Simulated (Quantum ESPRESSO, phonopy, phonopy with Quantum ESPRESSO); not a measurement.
# ZrO2 (Fm-3m): phonons against volume, part 8 of 8

Aim: how the vibrations of ZrO2 shift with volume, and the expansion that follows.

Quantum ESPRESSO 7.5; DFT LDA, scalar-relativistic, plane waves, GBRV ultrasoft pseudopotentials.

So far. Step 21 (Self-consistent run, V/V0 0.97): The run ends at a pressure of 8.83 GPa. Step 22 (Born charges and dielectric tensor): The Born charges sum to zero within 0.0038 e; the rest is removed before use. Acoustic frequencies in this log differ from zero by the error of the sum rule, which ph.x does not impose.

The database entry behind the starting cell differs from later determinations by our own check (about 0.5 % short), so it need not match the best structure at ambient conditions.

### Step 24. Lattice dynamics at this volume, V/V0 0.97

This step: DFT LDA, scalar-relativistic, plane waves, GBRV ultrasoft pseudopotentials (phonopy with Quantum ESPRESSO 4.10.0 / 7.5).

The job ended after 2.2 min (8 threads of Intel Xeon at 2.70GHz, shared host; 15 min of CPU time).

Phonopy, LO-TO term from ph.x's tensors. The phonon branches at the labelled points (cm⁻¹):

```csv
point,branch 1,branch 2,branch 3,branch 4,branch 5,branch 6,branch 7,branch 8,branch 9
Γ,0,0,0,299,299,609,609,609,690
halfway,116,116,271,328,328,426,606,606,705
X,-162,154,154,348,348,373,591,591,719
halfway,-114,155,177,353,356,365,587,594,711
U,142,156,223,320,379,389,574,603,688
jump to K,142,156,223,320,379,389,574,603,688
halfway,142,144,237,317,442,519,526,620,655
Γ,0,0,0,299,299,609,609,609,690
halfway,120,120,205,376,376,572,572,573,655
L,138,138,292,437,437,534,543,543,619
halfway,151,218,283,340,347,480,529,633,641
W,162,230,239,276,276,499,499,657,660
halfway,-29,158,196,322,345,403,568,611,702
X,-162,154,154,348,348,373,591,591,719
```

The phonon branches as a text plot (rows in cm⁻¹):

```
    701 |******************          ****                    ****
    664 |                  ***  *****    ****          ******
    627 |****              *************     ***********   ***
    591 | *  **************        ***  *****       *         ***
    554 |  **              *     **         **********      **
    517 |    *              **  *                ***  **** *
    481 |                     **                    ********
    444 |     **            **  *               ****        *
    407 |                  *     **          ***    *        *
    370 |          ********                 *        *        ***
    334 |    ********** ***     *  **    ***          *      ****
    297 |****   **         ***** ********       *********  **
    260 |     **           *****               *       *****
    224 |    *           *****  *            **       ** ** *
    187 |         *    **     ** **         *        *     * **
    150 |  **     ***************  **      *   ******************
    113 |    *****       *       ****    ******
     77 | ***                      ***   **
     40 | *                          *  *
      3 |*                            **
    -34 |                                                    *
    -70 |               *
   -107 |          **  *                                      *
   -144 |            **                                        **
         Γ           X  U|K            Γ         L        W     X
```

The lowest frequency on the path is -162 cm⁻¹, so the cell is unstable here and gives no valid free energy. The highest zone-centre mode (no LO–TO term) moved by +4.7 % for a volume change of -3.0 %.

The time given is that of the 2 pw.x runs on displaced cells behind this step.

### Step 25. Self-consistent run, V/V0 1.05

A tight ground state at this cell gives the energy of this member; its pressure is the stress at this cutoff, which can carry an offset from the finite basis.

This step: DFT LDA, scalar-relativistic, plane waves, GBRV ultrasoft pseudopotentials (Quantum ESPRESSO 7.5).

System of this step: ZrO2. The structure is cubic, space group Fm-3m (No. 225). Conventional cell: a = 5.111 Å, b = 5.111 Å, c = 5.111 Å, α = 90.00°, β = 90.00°, γ = 90.00°. Nearest to Zr lie 8 O at 2.21 Å. O has 4 Zr at 2.21 Å nearest. Farther neighbours and most contacts between anions are not listed.

The input, scf.in:

```
&CONTROL
  calculation = 'scf'
  prefix      = 'x'
  outdir      = './tmp'
  pseudo_dir  = './pseudo'
  tprnfor     = .true.
  tstress     = .true.
/
&SYSTEM
  ibrav       = 0
  nat         = 3
  ntyp        = 2
  ecutwfc     = 45.0
  ecutrho     = 270.0
  occupations = 'fixed'
  nbnd        = 14
/
&ELECTRONS
  conv_thr         = 1.0d-12
  mixing_beta      = 0.7
  electron_maxstep = 100
/
ATOMIC_SPECIES
 Zr     91.2240  Zr.upf
 O      15.9990  O.upf
CELL_PARAMETERS angstrom
     0.000000000    2.555335458    2.555335458
     2.555335458    0.000000000    2.555335458
     2.555335458    2.555335458    0.000000000
ATOMIC_POSITIONS crystal
 Zr     0.000000000   0.000000000   0.000000000
 O      0.250000000   0.250000000   0.250000000
 O      0.750000000   0.750000000   0.750000000
K_POINTS automatic
 8 8 8 0 0 0
```

Run with:

```sh
$ OMP_NUM_THREADS=1 mpirun -n 8 pw.x -nk 8 -in scf.in > scf.out
```

Output:

```text
[banner, memory and clock lines left out]
Program PWSCF v.7.5

     Message from routine setup:
     using ibrav=0 with symmetry is DISCOURAGED, use correct ibrav instead

     G-vector sticks info

     bravais-lattice index     =            0
     lattice parameter (alat)  =       6.8291  a.u.
     unit-cell volume          =     225.2010 (a.u.)^3
     number of atoms/cell      =            3
     number of atomic types    =            2
     number of electrons       =        24.00
[...]
atom    3 type  2   force =    -0.00000000   -0.00000000   -0.00000000

     Total force =     0.000000     Total SCF correction =     0.000000

     Computing stress (Cartesian axis) and pressure

     negative rho (up, down):  6.491E-02 0.000E+00
          total   stress  (Ry/bohr**3)                   (kbar)     P=     -118.94
[...]
-0.00000000  -0.00080852  -0.00000000           -0.00     -118.94       -0.00
  -0.00000000  -0.00000000  -0.00080852           -0.00       -0.00     -118.94

     XML data file, charge density, pseudopotentials, collected wavefunctions
[key lines of the parts left out:]
!    total energy              =    -164.35482780 Ry
convergence has been achieved in  15 iterations
```

Wall time 4.4 s (8 MPI ranks); 32 s of CPU time.

The run ends at a pressure of -11.89 GPa.

### Step 26. Zone-centre response

In a polar crystal the Born charges and ε∞ give the long-range dipole term that a finite supercell misses. They are those of this k-mesh and were not tested on a denser one; where the gap is small they converge slowly, and the LO modes with them.

The input, ph.in:

```
phonons
&INPUTPH
  prefix = 'x'
  outdir = './tmp'
  fildyn = 'x.dyn'
  tr2_ph = 1.0d-18
  epsil  = .true.
/
0.000000000 0.000000000 0.000000000
```

scf.in is that of step 25.

Run with:

```sh
$ OMP_NUM_THREADS=1 mpirun -n 8 ph.x -nk 8 -in ph.in > ph.out
```

Output:

```text
[banner, memory and clock lines left out]
Program PHONON v.7.5

     ./tmp/x.save/

     IMPORTANT: XC functional enforced from input :
     Exchange-correlation= PZ
                           (   1   1   0   0   0   0   0)
     Any further DFT definition will be discarded
     Please, verify this is what you really want

     G-vector sticks info

     Check: negative core charge=   -0.000003

     negative rho (up, down):  6.491E-02 0.000E+00
     Reading collected, re-writing distributed wavefunctions in ./tmp/

     Number and degeneracy of irreps per q-point
[...]
freq (    1) =      -0.314653 [THz] =     -10.495679 [cm-1]
     freq (    2) =      -0.314653 [THz] =     -10.495679 [cm-1]
     freq (    3) =      -0.314653 [THz] =     -10.495679 [cm-1]
[...]
freq (    8) =      16.173011 [THz] =     539.473563 [cm-1]
     freq (    9) =      16.173011 [THz] =     539.473563 [cm-1]
 **************************************************************************

     Mode symmetry, O_h (m-3m)  point group:

     freq (   1-   3) =        -10.5  [cm-1]   --> T_1u G_15  G_4- I
     freq (   4-   6) =        207.6  [cm-1]   --> T_1u G_15  G_4- I
     freq (   7-   9) =        539.5  [cm-1]   --> T_2g G_25' G_5+ R
```

The job ended after 50 s (8 MPI ranks).

The Born charges sum to zero within 0.0039 e; the rest is removed before use. Acoustic frequencies in this log differ from zero by the error of the sum rule, which ph.x does not impose.

### Step 27. A displaced supercell

One atom (for the harmonic constants) or a pair of atoms (for the cubic ones) is moved by a few hundredths of an ångström; the forces on all atoms give a column of force constants. The threshold is tight because the forces are small.

System of this step: ZrO2. Symmetry: Imm2, No. 44, orthorhombic system. The conventional cell has a = 7.228 Å, b = 10.221 Å, c = 7.228 Å, α = 90.00°, β = 90.00°, γ = 90.00°. Nearest to Zr lie 8 O at 2.20 to 2.23 Å. Zr has 8 O at 2.21 Å nearest. Nearest to Zr lie 8 O at 2.21 Å. Nearest to O lie 4 Zr at 2.20 to 2.21 Å. Farther neighbours and most contacts between anions are not listed.

The input, disp-00001.in:

```
&CONTROL
  calculation = 'scf'
  prefix      = 'x'
  outdir      = './tmp'
  pseudo_dir  = './pseudo'
  tprnfor     = .true.
  disk_io     = 'none'
/
&SYSTEM
  ibrav       = 0
  nat         = 24
  ntyp        = 2
  ecutwfc     = 45.0
  ecutrho     = 270.0
  occupations = 'fixed'
  nbnd        = 98
/
&ELECTRONS
  conv_thr         = 1.0d-11
  mixing_beta      = 0.7
  electron_maxstep = 100
/
ATOMIC_SPECIES
 Zr     91.2240  Zr.upf
 O      15.9990  O.upf
CELL_PARAMETERS angstrom
     0.000000000    5.110670917    5.110670917
     5.110670917    0.000000000    5.110670917
     5.110670917    5.110670917    0.000000000
ATOMIC_POSITIONS crystal
 Zr     0.002767178   0.000000000   0.000000000
 Zr     0.500000000   0.000000000   0.000000000
 Zr     0.000000000   0.500000000   0.000000000
 Zr     0.500000000   0.500000000   0.000000000
 Zr     0.000000000   0.000000000   0.500000000
 Zr     0.500000000   0.000000000   0.500000000
 Zr     0.000000000   0.500000000   0.500000000
 Zr     0.500000000   0.500000000   0.500000000
 O      0.125000000   0.125000000   0.125000000
 O      0.625000000   0.125000000   0.125000000
 O      0.125000000   0.625000000   0.125000000
 O      0.625000000   0.625000000   0.125000000
 O      0.125000000   0.125000000   0.625000000
 O      0.625000000   0.125000000   0.625000000
 O      0.125000000   0.625000000   0.625000000
 O      0.625000000   0.625000000   0.625000000
 O      0.375000000   0.375000000   0.375000000
 O      0.875000000   0.375000000   0.375000000
 O      0.375000000   0.875000000   0.375000000
 O      0.875000000   0.875000000   0.375000000
 O      0.375000000   0.375000000   0.875000000
 O      0.875000000   0.375000000   0.875000000
 O      0.375000000   0.875000000   0.875000000
 O      0.875000000   0.875000000   0.875000000
K_POINTS automatic
 3 3 3 0 0 0
```

Run with:

```sh
$ OMP_NUM_THREADS=1 mpirun -n 4 pw.x -nk 4 -in disp-00001.in > disp-00001.out
```

Output:

```text
[banner, memory and clock lines left out]
Program PWSCF v.7.5

     Message from routine setup:
     using ibrav=0 with symmetry is DISCOURAGED, use correct ibrav instead

     G-vector sticks info

     bravais-lattice index     =            0
     lattice parameter (alat)  =      13.6581  a.u.
     unit-cell volume          =    1801.6082 (a.u.)^3
     number of atoms/cell      =           24
     number of atomic types    =            2
     number of electrons       =       192.00
[...]
atom    1 type  1   force =    -0.00000000   -0.00675636   -0.00675636
     atom    2 type  1   force =     0.00000000    0.00470146    0.00470146
     atom    3 type  1   force =     0.00230062   -0.00237153    0.00240027
[...]
atom   23 type  2   force =     0.00065401    0.00020845    0.00020845
     atom   24 type  2   force =    -0.00078941    0.00004338    0.00004338

     Total force =     0.014614     Total SCF correction =     0.000006
     Message from routine punch:
     Nothing written, as per user request (disk_io='none')
[key lines of the parts left out:]
!    total energy              =   -1314.83842806 Ry
convergence has been achieved in  17 iterations
```

Elapsed: 1.7 min, on 4 MPI ranks; 6.9 min of CPU time.

### Step 28. Phonons, V/V0 1.05

This step: DFT LDA, scalar-relativistic, plane waves, GBRV ultrasoft pseudopotentials (phonopy with Quantum ESPRESSO 4.10.0 / 7.5).

Elapsed: 2.6 min, on 8 threads; 17 min of CPU time.

Phonopy, LO-TO term from ph.x's tensors. The phonon branches at the labelled points (cm⁻¹):

```csv
point,branch 1,branch 2,branch 3,branch 4,branch 5,branch 6,branch 7,branch 8,branch 9
Γ,0,0,0,208,208,540,540,540,626
halfway,81,81,247,250,250,359,538,538,640
X,-225,108,108,275,275,340,525,525,652
halfway,-198,110,132,281,284,332,521,529,644
U,-101,114,176,271,310,334,507,541,622
jump to K,-101,114,176,271,310,334,507,541,622
halfway,114,114,200,238,372,453,460,553,595
Γ,0,0,0,208,208,540,540,540,626
halfway,96,96,166,302,302,504,504,511,595
L,103,103,227,369,369,476,476,490,556
halfway,109,183,222,269,285,419,464,572,576
W,107,132,148,238,238,436,436,592,594
halfway,-169,108,155,247,299,346,503,546,636
X,-225,108,108,275,275,340,525,525,652
```

The phonon branches as a text plot (rows in cm⁻¹):

```
    634 |******************        ********                 *****
    598 |                  ********        ****        *****
    561 |                  ********            ********     **
    524 |******************        **********     ***         ***
    488 |  **              *     **         **********      **
    451 |    *              **  *                 **  ******
    415 |                     **                    *****  *
    378 |                   **  *               ****        *
    342 |     **   *********                 ***    **       ****
    305 |         *     ***      **         *        *       ***
    269 |       ***********        **      *          **   ** ***
    232 |  *******         ***********  ***     ************ *
    196 |**  *             ***  *    ***     ***      ***  **
    159 |               ***   ** **         *        *  ***  *
    122 |  **      ******************      *      ***************
     86 | *  ******              ****    ***********       *
     49 | ***     *                ***  *
     13 |*                            **
    -24 |
    -60 |                                                   *
    -97 |                 *
   -133 |                *
   -170 |               *                                    *
   -207 |          *****                                      ***
         Γ           X  U|K            Γ         L        W     X
```

The lowest frequency on the path is -225 cm⁻¹, so the cell is unstable here and gives no valid free energy. The highest zone-centre mode (no LO–TO term) moved by -7.3 % for a volume change of +5.0 %.

The time given is that of the 2 pw.x runs on displaced cells behind this step.

### Step 29. Mode Grüneisen parameters

This step: DFT LDA, scalar-relativistic, plane waves, GBRV ultrasoft pseudopotentials (phonopy 4.10.0).

Volume series, by row:

```
 V/V0  V (Å³/atom)  pressure (GPa)  E - E0 (meV/atom)  gap (eV)  zero-point energy (meV/atom)  lowest on the path (cm⁻¹)  highest at Gamma without the LO-TO term (cm⁻¹)
 0.97        10.28           8.828              8.912     3.427                             -                     -162.1                                           609.4
0.985        10.44            4.26              2.271     3.388                             -                     -177.5                                           595.5
    1        10.59           0.034                  0     3.349                             -                     -190.7                                             582
1.015        10.75          -3.875              1.755      3.31                             -                     -202.4                                           568.8
 1.03        10.91          -7.489              7.243     3.271                             -                     -212.8                                           556.1
 1.05        11.12          -11.89              19.91      3.22                             -                     -224.8                                           539.7
```

Table of optical frequency at Gamma without the LO-TO term by V/V0:

| V/V0 | mode 4 (cm⁻¹) | mode 7 (cm⁻¹) |
| --- | --- | --- |
| 0.9700 | 299 | 609 |
| 0.9850 | 282 | 595 |
| 1.0000 | 265 | 582 |
| 1.0150 | 249 | 569 |
| 1.0300 | 232 | 556 |
| 1.0500 | 208 | 540 |

The printed pressures lie 0.14 GPa below −dE/dV of the same runs on average, in a series that spans 21 GPa: energy and stress disagree, as they do when the basis is incomplete, so the pressures are not converged.

### Step 30. What came out

```json
{
  "lowest frequency over the volumes": "-225 cm⁻¹"
}
```

**Reading.** Imaginary modes appear at V/V0 = 0.97, 0.985, 1, 1.015, 1.03 and 1.05, so too few stable volumes remain for a free-energy fit. Mode Grüneisen parameters diverge near a vanishing branch and are not given. The printed pressures lie 0.14 GPa below −dE/dV of the same runs on average, in a series that spans 21 GPa: energy and stress disagree, as they do when the basis is incomplete, so the pressures are not converged. The starting cell comes from a crystallographic database, so the instability may belong to the level of theory or to the 0 K harmonic picture and not to the crystal. The supercell is small, so only a few wavevectors are exact. The supercell is small: only its own wavevectors are exact, and branches between them are interpolated and can be misplaced.

[Logs are printed without paths, hosts, clocks, repeated set-up lines and the standing remarks that a program may print on its own settings, such as how far it seeks lower states.]

[Hosts, paths, dates, database ids (printed as entryN), source tags and the programs' standing remarks are cut or masked in the printed files.]

[A step with changed settings may run another functional than the one named; its input shows which.]

[Of the runs on displaced cells, only some may be shown.]
